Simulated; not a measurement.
# Cost against accuracy in the optics of AgBr

How far do the settings move the optical read-outs of AgBr? The cell comes from an older database entry, whose edges can differ from later determinations, mostly by under a per cent.

Main program and level: unnamed code; DFT, PBE, plane-wave PAW, default files, scalar-relativistic, independent-particle optical response without local fields.

This is a report of a sequence of runs, with most program output left out.

The database entry behind the starting cell differs from later determinations by our own check (about 0.6 % short of the room-temperature cell), so it need not match the best structure at ambient conditions.

## 1. Set-up

The structure is cubic, space group Fm-3m (No. 225). Conventional cell: a = 5.740 Å, b = 5.740 Å, c = 5.740 Å, α = 90.00°, β = 90.00°, γ = 90.00°. Ag has 6 Br at 2.87 Å nearest. Nearest to Br lie 6 Ag at 2.87 Å. Farther neighbours and most contacts between anions are not listed.

## 2. Spectrum

With the density converged, the vertical transitions are summed over the zone.

File input.yaml:

```yaml
crystal:
  lattice:
    - [0.0, 2.87015, 2.87015]
    - [2.87015, 0.0, 2.87015]
    - [2.87015, 2.87015, 0.0]
  atoms:
    - { symbol: Ag, position: [0.0, 0.0, 0.0] }
    - { symbol: Br, position: [0.5, 0.5, 0.5] }
kpoints:
  mp_grid: { grid: [7, 7, 7] }
scf:
  occupations: { method: fixed }
hamiltonian:
  xc: pbe
  pseudopotentials: { kind: paw }
output:
  optics:
    e_range: [0, 22]
    de: 0.05
    sigma: 0.1
    nscf_kmesh: { grid: [10, 10, 10] }
    bands: { spectra_wanted_up_to: 22 }
```

Run with:

```console
dft run input.yaml --threads 4 --pin off --max-ram 8192MiB --backend cpu --events-out ev --progress --plain --runs-dir out
```

It took 5.8 s on 4 threads of Intel Xeon 6975P-C (Granite Rapids), shared host; peak memory 0.71 GiB; 21 s of CPU time.

This step gave:

```
electronic dielectric constant ε∞, mean over x, y and z (by symmetry where fewer were run)                                                          : 6.406
absorption onset, first axis (α over 10⁴ cm⁻¹, or the direct gap if that lies higher)                                                               : 2.607 eV
main peak of Im epsilon, first axis                                                                                                                 : 4.491 eV
photocurrent from vertical transitions in a film 500 nm thick on a perfect mirror (two passes), AM1.5G, no front reflection, all carriers collected : 4.935 mA/cm²
least direct gap on the mesh                                                                                                                        : 2.607 eV
bands summed                                                                                                                                        : 41
spectra valid up to                                                                                                                                 : 34.29 eV
program's estimate of the k-sum error in Im epsilon                                                                                                 : 0.17 %
electrons in the f-sum                                                                                                                              : 16.20
```

Table of Im ε, any direction by photon energy; read off at these points:

```
photon energy (eV)  Im ε, any direction
              2.00                    0
              2.50               0.0592
              3.00                 2.31
              3.50                 3.20
              4.00                 8.56
              4.50                 13.3
              5.00                 8.46
              5.50                 4.25
              5.90                 5.24
              6.00                 5.09
              6.50                 3.84
              7.00                 3.60
              7.50                 4.45
              7.80                 5.49
              8.00                 5.36
              8.50                 4.33
              9.00                 3.53
              9.50                 3.73
             10.00                 3.83
             10.50                 3.87
             11.00                 2.98
             11.50                 2.60
             12.00                 2.33
             12.50                 1.44
             13.00                 1.06
             13.50                0.992
             14.00                 1.02
             14.50                 1.01
             15.00                 1.09
             15.50                 1.16
             16.00                 1.15
             16.50                0.914
             17.00                0.945
             17.50                 1.16
             18.00                 1.09
             18.50                0.989
             19.00                0.942
             19.50                0.949
             20.00                0.784
             20.50                0.735
             21.00                0.703
             21.50                0.627
             22.00                0.578
```

The most distinct maxima of the Im ε, any direction lie at 4.50 and 7.80 eV, the highest at 4.5 eV. 

## 3. Sum at the mesh points, 10×10×10

Without k·p interpolation the sum runs over the mesh points alone, as most programs do it; it is cheaper and noisier.

Changes to input.yaml since step 2:

```diff
@@ -21,2 +21,3 @@
     nscf_kmesh: { grid: [10, 10, 10] }
+    kdotp_interpolation: "off"
     bands: { spectra_wanted_up_to: 22 }
```

Elapsed: 2.5 s, on 4 threads; peak memory 0.4 GiB; 8 s of CPU time.

This step gave:

```
electronic dielectric constant ε∞, mean over x, y and z (by symmetry where fewer were run) : 6.410
spectra valid up to                                                                        : 34.95 eV
electrons in the f-sum                                                                     : 16.19
```

The sum runs over mesh points 0.19 Å⁻¹ apart with no interpolation, so peaks are partly noise of the mesh and static values carry its error.

The Im ε has structure finer than the step of the table below, so its rows give means over 1 eV, whole bins alone (the curve runs from 0 to 22 eV). Peaks (eV: height): base run 4.5: 13.3, 7.8: 5.49; sum at the mesh points, 10×10×10 4.0: 12.1, 4.4: 17.9, 4.8: 13.8, 5.2: 6.37, 5.6: 6.15, 6.3: 7.10, 7.9: 6.45.

The runs together. Table of Im ε by photon energy; means over each step:

| photon energy (eV) | base run | sum at the mesh points, 10×10×10 |
| --- | --- | --- |
| 1 | 0 | 0 |
| 2 | 0.00211 | 0.0108 |
| 3 | 2.07 | 2.02 |
| 4 | 8.17 | 8.56 |
| 5 | 8.10 | 7.70 |
| 6 | 4.59 | 4.89 |
| 7 | 3.72 | 3.46 |
| 8 | 5.05 | 5.03 |
| 9 | 3.90 | 3.83 |
| 10 | 3.93 | 4.02 |
| 11 | 2.95 | 2.95 |
| 12 | 2.14 | 2.15 |
| 13 | 1.11 | 1.04 |
| 14 | 1.00 | 1.04 |
| 15 | 1.09 | 1.12 |
| 16 | 1.09 | 1.06 |
| 17 | 0.984 | 1.00 |
| 18 | 1.06 | 1.06 |
| 19 | 1.01 | 0.979 |
| 20 | 0.791 | 0.836 |
| 21 | 0.699 | 0.660 |

ε∞ stays at 6.41 and the least direct gap stays at 2.61 eV, in 42 % of the base run's time.

## 4. Norm-conserving files

Against step 2, at the same geometry, the potentials and the cutoff change.

Another family of potentials for the same physics.

This step: DFT, PBE, plane waves, norm-conserving files, scalar-relativistic, independent-particle optical response without local fields.

Changes to input.yaml since step 3:

```diff
@@ -14,3 +14,3 @@
   xc: pbe
-  pseudopotentials: { kind: paw }
+  pseudopotentials: { kind: nc }
 output:
@@ -21,3 +21,2 @@
     nscf_kmesh: { grid: [10, 10, 10] }
-    kdotp_interpolation: "off"
     bands: { spectra_wanted_up_to: 22 }
```

The cutoff isn't typed and follows the default for these files.

Elapsed: 6.8 s, on 4 threads; peak memory 0.79 GiB; 25 s of CPU time.

This step gave:

| Quantity | Value |
| --- | --- |
| electronic dielectric constant ε∞, mean over x, y and z (by symmetry where fewer were run) | 6.421 |
| absorption onset, first axis (α over 10⁴ cm⁻¹, or the direct gap if that lies higher) | 2.608 eV |
| photocurrent from vertical transitions in a film 500 nm thick on a perfect mirror (two passes), AM1.5G, no front reflection, all carriers collected | 4.926 mA/cm² |
| least direct gap on the mesh | 2.608 eV |
| spectra valid up to | 34.31 eV |
| program's estimate of the k-sum error in Im epsilon | 0.21 % |
| electrons in the f-sum | 16.36 |

The runs together. The Im ε by photon energy; read off at these points:

| photon energy (eV) | base run | norm-conserving files |
| --- | --- | --- |
| 2.00 | 0 | 0 |
| 2.50 | 0.0592 | 0.0584 |
| 3.00 | 2.31 | 2.31 |
| 3.50 | 3.20 | 3.20 |
| 4.00 | 8.56 | 8.52 |
| 4.50 | 13.3 | 13.3 |
| 5.00 | 8.46 | 8.47 |
| 5.50 | 4.25 | 4.25 |
| 5.90 | 5.24 | 5.25 |
| 6.00 | 5.09 | 5.11 |
| 6.50 | 3.84 | 3.85 |
| 7.00 | 3.60 | 3.61 |
| 7.50 | 4.45 | 4.46 |
| 7.80 | 5.49 | 5.52 |
| 8.00 | 5.36 | 5.39 |
| 8.50 | 4.33 | 4.36 |
| 9.00 | 3.53 | 3.55 |
| 9.50 | 3.73 | 3.75 |
| 10.00 | 3.83 | 3.84 |
| 10.50 | 3.87 | 3.90 |
| 11.00 | 2.98 | 3.01 |
| 11.50 | 2.60 | 2.63 |
| 12.00 | 2.33 | 2.35 |
| 12.50 | 1.44 | 1.46 |
| 13.00 | 1.06 | 1.07 |
| 13.50 | 0.992 | 1.00 |
| 14.00 | 1.02 | 1.03 |
| 14.50 | 1.01 | 1.02 |
| 15.00 | 1.09 | 1.10 |
| 15.50 | 1.16 | 1.17 |
| 16.00 | 1.15 | 1.17 |
| 16.50 | 0.914 | 0.924 |
| 17.00 | 0.945 | 0.956 |
| 17.50 | 1.16 | 1.18 |
| 18.00 | 1.09 | 1.10 |
| 18.50 | 0.989 | 1.01 |
| 19.00 | 0.942 | 0.954 |
| 19.50 | 0.949 | 0.959 |
| 20.00 | 0.784 | 0.793 |
| 20.50 | 0.735 | 0.742 |
| 21.00 | 0.703 | 0.710 |
| 21.50 | 0.627 | 0.632 |
| 22.00 | 0.578 | 0.583 |

ε∞ goes from 6.41 to 6.42, the least direct gap stays at 2.61 eV, the onset stays at 2.61 eV and the main peak stays at 4.49 eV, at about the same cost.

## 5. All-electron LAPW

An all-electron basis checks the pseudopotential approximation; it sums at mesh points, without interpolation.

This step: DFT, PBE, all-electron LAPW, scalar-relativistic, independent-particle optical response without local fields.

Changes to input.yaml since step 4:

```diff
@@ -14,3 +14,3 @@
   xc: pbe
-  pseudopotentials: { kind: nc }
+  pseudopotentials: { kind: all_electron, lapw: {} }
 output:
```

Run time: 6.5 s. Hardware: 4 threads; peak memory 0.44 GiB.

Read-outs, printed or worked out from the files:

* electronic dielectric constant ε∞, mean over x, y and z (by symmetry where fewer were run): 6.373
* bands summed: 60
* spectra valid up to: 42.87 eV
* electrons in the f-sum: 19.76

The sum runs over mesh points 0.19 Å⁻¹ apart with no interpolation, so peaks are partly noise of the mesh and static values carry its error.

The Im ε has structure finer than the step of the table below, so its rows give means over 0.5 eV, whole bins alone (the curve runs from 0 to 22 eV). Peaks (eV: height): base run 4.50: 13.3, 7.80: 5.49; all-electron LAPW 4.05: 12.1, 4.40: 17.9, 4.80: 13.8, 5.25: 6.37, 5.60: 6.12, 6.35: 7.09, 7.90: 6.44.

The runs together. Table of Im ε by photon energy; means over each step:

| photon energy (eV) | base run | all-electron LAPW |
| --- | --- | --- |
| 2.0 | 0 | 0 |
| 2.5 | 0.379 | 0.362 |
| 3.0 | 2.27 | 2.08 |
| 3.5 | 3.32 | 3.71 |
| 4.0 | 8.36 | 7.78 |
| 4.5 | 12.3 | 12.2 |
| 5.0 | 8.00 | 8.17 |
| 5.5 | 4.28 | 4.86 |
| 6.0 | 4.91 | 4.24 |
| 6.5 | 3.86 | 4.22 |
| 7.0 | 3.61 | 3.33 |
| 7.5 | 4.57 | 4.90 |
| 8.0 | 5.28 | 5.03 |
| 8.5 | 4.32 | 4.49 |
| 9.0 | 3.71 | 3.55 |
| 9.5 | 3.88 | 4.03 |
| 10.0 | 3.90 | 3.91 |
| 10.5 | 3.74 | 3.72 |
| 11.0 | 2.89 | 2.95 |
| 11.5 | 2.59 | 2.45 |
| 12.0 | 2.23 | 2.38 |
| 12.5 | 1.49 | 1.35 |
| 13.0 | 1.09 | 1.17 |
| 13.5 | 1.00 | 1.01 |
| 14.0 | 1.01 | 0.938 |
| 14.5 | 1.01 | 1.05 |
| 15.0 | 1.09 | 1.15 |
| 15.5 | 1.17 | 1.12 |
| 16.0 | 1.12 | 1.02 |
| 16.5 | 0.923 | 1.10 |
| 17.0 | 0.963 | 0.882 |
| 17.5 | 1.15 | 1.05 |
| 18.0 | 1.07 | 1.14 |
| 18.5 | 0.996 | 1.05 |
| 19.0 | 0.975 | 0.871 |
| 19.5 | 0.948 | 0.935 |
| 20.0 | 0.777 | 0.876 |
| 20.5 | 0.740 | 0.727 |
| 21.0 | 0.707 | 0.662 |
| 21.5 | 0.636 | 0.559 |

ε∞ goes from 6.41 to 6.37 and the least direct gap stays at 2.61 eV, at about the same cost. This run lacks the estimate for the higher bands; the summed bands alone gave 6.33 in the other. Part of this change is the error of a sum at mesh points without interpolation, not the method.

## 6. Cost and result

Times are for 4 threads of Intel Xeon 6975P-C (Granite Rapids), shared host. Results by setting:

```
no.                                                 run  electronic dielectric constant ε∞, mean over x, y and z (by symmetry where fewer were run)  least direct gap on the mesh (eV)   time  memory (GiB)
  1                                            spectrum                                                                                       6.406                              2.607  5.8 s          0.71
  2  sum at the mesh points, 10×10×10 (k not converged)                                                                                       6.410                              2.607  2.5 s          0.40
  3                               norm-conserving files                                                                                       6.421                              2.608  6.8 s          0.79
  4                 all-electron LAPW (k not converged)                                                                                       6.373                              2.608  6.5 s          0.44
```

## 7. Results

```yaml
electronic_dielectric_constant_eps_infinity_mean_over_x_y_and_z_by_symmetry_where_fewer_were_run_independent_particles: 6.41
absorption_onset_first_axis_alpha_over_1e4_cm_minus1_or_the_direct_gap_if_that_lies_higher: 2.61 eV
main_peak_of_im_epsilon_first_axis: 4.49 eV
photocurrent_from_vertical_transitions_in_a_film_500_nm_thick_on_a_perfect_mirror_two_passes_am1p5g_no_front_reflection_all_carriers_collected: 4.93 mA/cm²
```

What this shows: ε∞ changes by under 1 % in “all-electron LAPW, against the summed bands alone”, “norm-conserving files” and “sum at the mesh points, 10×10×10”. Lines 0.1 eV wide carry a tail of absorption under the direct gap, past the threshold already at 2.55 eV. Excitons and phonon-assisted transitions are missing, and so are local fields; PBE gaps are as a rule too small, which pulls the onset down and ε∞ up. In the base run ε includes the program's bounded estimate of what the bands above those summed add.

[Logs are printed without paths, hosts, clocks, repeated set-up lines and the standing remarks that a program may print on its own settings, such as how far it seeks lower states.]

[Hosts, paths, dates, database ids (printed as entryN), source tags and the programs' standing remarks are cut or masked in the printed files.]
